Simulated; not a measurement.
# Magnetocrystalline anisotropy of GdSi2Rh2, part 2 of 2

Aim: the direction that the moments of GdSi2Rh2 prefer, and how far the answer is converged.

Plane-wave spin-polarised DFT; first run at LDA with U = 6 eV on Gd f; each input names its own settings.

So far: The starting structure; The magnetic state; Anisotropy on a 8×16×16 mesh.

## (3) Anisotropy on a 8×16×16 mesh (continued)

Level of this step: LDA with U = 6 eV on Gd f; plane-wave spin-polarised DFT, collinear, default PAW files, magnetocrystalline anisotropy from one run's states.

Force theorem, second variation; meV a cell from the first direction. Anisotropy, by row:

```csv
x,y,z,energy (meV),energy tetrahedra (meV),beyond first order (meV),spread (meV),spread tetrahedra (meV),on atom Gd1 (meV),on atom Gd2 (meV),on atom Si3 (meV),on atom Si4 (meV),on atom Si5 (meV)
0,0,1,0,0,0.8231,0,0,0,0,0,0,0
-0.7071,0.7071,0,0.02222,-0.03544,0.6037,0.04653,0.1358,0.1012,0.1012,1.04e-4,1.04e-4,1.04e-4
-1,0,0,0.02328,-0.03353,0.6024,0.04787,0.1338,0.1018,0.1018,8.88e-5,8.88e-5,8.88e-5
-0.5,0.5,0.7071,0.007715,-0.02168,0.4858,0.02595,0.06803,0.049,0.049,6.06e-5,6.06e-5,6.06e-5
```

Energies count from the first direction. The columns «spread» are the scatter between sub-meshes. A cell here is the cell of the run, with 10 atoms. «Beyond first order» is the run's estimate of what its approximation leaves out. The last columns give the parts found on single atoms (the first five of 10), which need not add up to the whole.

The directions spread over 0.0233 meV a cell, the easiest of those tried, (0.00, 0.00, 1.00), lying 0° from the conventional c axis. The largest of the run's measures of uncertainty (scatter between sub-meshes where computed, gap between the sums, terms beyond first order) is 0.823 meV.

## (4) Anisotropy on a 6×12×12 mesh

Differences of this size are sensitive to the sampling, so the pass is repeated on another mesh.

File input.yaml:

```yaml
crystal:
  lattice:
    - [-4.05424238, 4.05424238, 10.01273696]
    - [0.0, 0.0, 10.01273696]
    - [0.0, 4.05424238, 0.0]
  atoms:
    - { symbol: Gd, position: [0.0, 0.0, 0.0], spin: 7.1 }
    - { symbol: Gd, position: [0.5, 0.0, 0.0], spin: -7.1 }
    - { symbol: Si, position: [0.0, 0.62313372, 0.0] }
    - { symbol: Si, position: [0.5, 0.62313372, 0.0] }
    - { symbol: Si, position: [0.0, 0.37686628, 0.0] }
    - { symbol: Si, position: [0.5, 0.37686628, 0.0] }
    - { symbol: Rh, position: [0.0, 0.25, 0.5] }
    - { symbol: Rh, position: [0.5, 0.25, 0.5] }
    - { symbol: Rh, position: [0.5, 0.75, 0.5] }
    - { symbol: Rh, position: [0.0, 0.75, 0.5] }
magnetization:
  spin_polarized: true
kpoints:
  mp_grid: { grid: [7, 14, 14] }
hamiltonian:
  xc: lda
  hubbard: { sites: [{ species: Gd, l: f, u_eff: 6.0 }] }
scf:
  occupations: { method: fermi_dirac, width: 0.05 }
  lower_state_search: "off"
output:
  eigenstates:
    nscf_kmesh: { grid: [6, 12, 12] }
    top_band: c180
    magnetocrystalline_anisotropy: {}
checkpoint:
  read: ground.run
```

Launch:

```
$ dft run input.yaml --threads 4 --pin off --max-ram 8192MiB --backend cpu --events-out ev --progress --plain --runs-dir out
```

Numbers of over 12 decimals in the logs are rounded to 6 here.

The program printed:

```text
[...]
Crystal: 10 atoms, lattice volume = 164.578 Å³
Basis set: ecut = 420 eV, 3249 PW (Γ), FFT grids on a1−a2−a3, a2, a3
Bands: 81, of which v1, the nominal top of the filled ones, is band 60 counted from 1 (59 counted from 0)
Symmetry: 16 space group operations
[...]
k-points: 144 of 1372
[...]
SCF iter   3: F=-45814.099406 eV  HF=-45814.099406 eV  |F-HF|=1.23e-9  |Δ(HF+E_count)|=  2.47e-10  Δρ=3.55e-7 (↑3.55e-7 ↓3.55e-7)  dr2=1.94e-9  dr2_m=2.01e-12  M=0.000 μB ∫|m|=14.792 μB  ethr=3.55e-12  ⟨swp⟩=1.1  Hψ=48207  notcnv=0
SCF 1 converged in 3 iterations: F = -45814.099406 eV  dr2 = 1.94e-9
[...]
Magnetocrystalline anisotropy: 0 of 100 k-points coupled
Magnetocrystalline anisotropy: 18 of 100 k-points coupled
[...]
Magnetocrystalline anisotropy: 100 of 100 k-points coupled
[...]
SCF converged after 3 iterations
Magnetization: 0.0000 μB (60.0000 up, 60.0000 down)
Absolute magnetization: 14.7933 μB (∫|ρ↑−ρ↓|, with the PAW one-centre terms)
[...]
Per-site moments (μB) at R_I (Å): [(7.109901, 1.287271), (-7.109901, 1.287271), (-0.000892023, 0.986800), (0.000892023, 0.986800), (-0.000892023, 0.986800), (0.000892023, 0.986800), (4.467714765044928e-10, 0.986800), (4.467706569988458e-10, 0.986800), (4.467705397167581e-10, 0.986800), (4.4677088491593013e-10, 0.986800)]
Free energy (F): -45814.099406 eV
[...]
Internal energy: -45814.065317 eV  (E = F + TS)
E sigma→0 (E₀):  -45814.082361 eV
Entropy (-TS):   -0.034089 eV (-3.409 meV/atom)
Fermi energy:    15.852858 eV
[...]
--- Band table (eV; the first three rows and the last of 288) ---
  k-point 0 ↑: bands = [... 56 lower, 15.2667, 15.5469, 15.5469, 15.8118, 15.8119, 15.8298, 17.2349, 17.9734, ... 17 higher]
  k-point 1 ↑: bands = [... 56 lower, 14.9424, 15.0220, 15.2421, 16.0284, 16.1154, 16.3328, 17.2132, 17.4006, ... 17 higher]
  k-point 2 ↑: bands = [... 56 lower, 14.3591, 14.9997, 15.1836, 16.2949, 16.2955, 16.4095, 16.9518, 17.8559, ... 17 higher]
  k-point 143 ↓: bands = [... 56 lower, 13.2430, 15.4390, 15.5490, 15.6678, 15.9952, 16.1319, 16.1700, 17.9369, ... 17 higher]
Occupation matrices written to <dir>
```

The job ended after 4.6 min (4 threads of Arm Neoverse V2, shared host; peak memory 4.7 GiB; 18 min of CPU time).

Read from the output:

```yaml
free_energy: -45814.0994 eV
symmetry_operations: 16
final_state: antiferromagnetic
electrons_in_the_hubbard_shells: 7.021, 7.021 electrons
kernel_scale: 1.011
goldstone_residual: 0.007095
uniaxial_constants_k1_k2: -0.006496, 0.01401 meV
k1_k2_by_tetrahedra: -0.06272, 0.02129 meV
```

Force theorem, second variation; meV a cell from the first direction. Anisotropy, by row:

```csv
x,y,z,energy (meV),energy tetrahedra (meV),beyond first order (meV),spread (meV),spread tetrahedra (meV),on atom Gd1 (meV),on atom Gd2 (meV),on atom Si3 (meV),on atom Si4 (meV),on atom Si5 (meV)
0,0,1,0,0,0.8221,0,0,0,0,0,0,0
-0.7071,0.7071,0,0.006995,-0.04278,0.6033,0.08475,0.2398,0.09841,0.09841,1.72e-4,1.72e-4,1.72e-4
-1,0,0,0.008038,-0.04008,0.602,0.08025,0.2418,0.09902,0.09902,1.59e-4,1.59e-4,1.59e-4
-0.5,0.5,0.7071,1.25e-4,-0.02637,0.4855,0.04284,0.1212,0.04761,0.04761,9.57e-5,9.57e-5,9.57e-5
```

The directions spread over 0.00804 meV a cell, the easiest of those tried, (0.00, 0.00, 1.00), lying 0° from the conventional c axis. The largest of the run's measures of uncertainty (scatter between sub-meshes where computed, gap between the sums, terms beyond first order) is 0.822 meV.

## (5) Convergence

```csv
mesh,range of energies (meV a cell),"easiest, from c (°)",time
6×12×12,0.00804,0,4.6 min
8×16×16,0.0233,0,8.6 min
```

## (6) What came out

| Property | Result |
| --- | --- |
| spread of the directions' energies | 0.0233 meV a cell |
| largest measure of uncertainty | 0.823 meV |

**Reading.** The easy direction is not determined: the directions spread over 0.0233 meV a cell, while its error estimate, its scatter between sub-meshes or the gap between its two sums reaches 0.823 meV. Between the last two meshes the direction of the smeared sum stays and the size goes from 0.00804 to 0.0233 meV, so the size is not converged. The sum by tetrahedra picks another easy direction than the smeared sum on 6×12×12 and 8×16×16.

**Limits.** The dipole–dipole energy is not included. The cell is a computed entry of a database, at its computed volume; whether it is the phase that this substance takes at low temperature was not checked, so the results belong to this structure alone. The 4f shell is half filled, so it carries no orbital moment to first order.

[Logs and program files are shortened in this print: banners, set-up blocks, solver, clock and traceback lines can be left out without a mark of their own.]

[Logs are printed without paths, hosts, clocks, repeated set-up lines and the standing remarks that a program may print on its own settings, such as how far it seeks lower states.]

[Hosts, paths, dates, database ids (printed as entryN), source tags and the programs' standing remarks are cut or masked in the printed files.]

[Where a cell is said to come from a database of computed structures, the database is the Materials Project.]
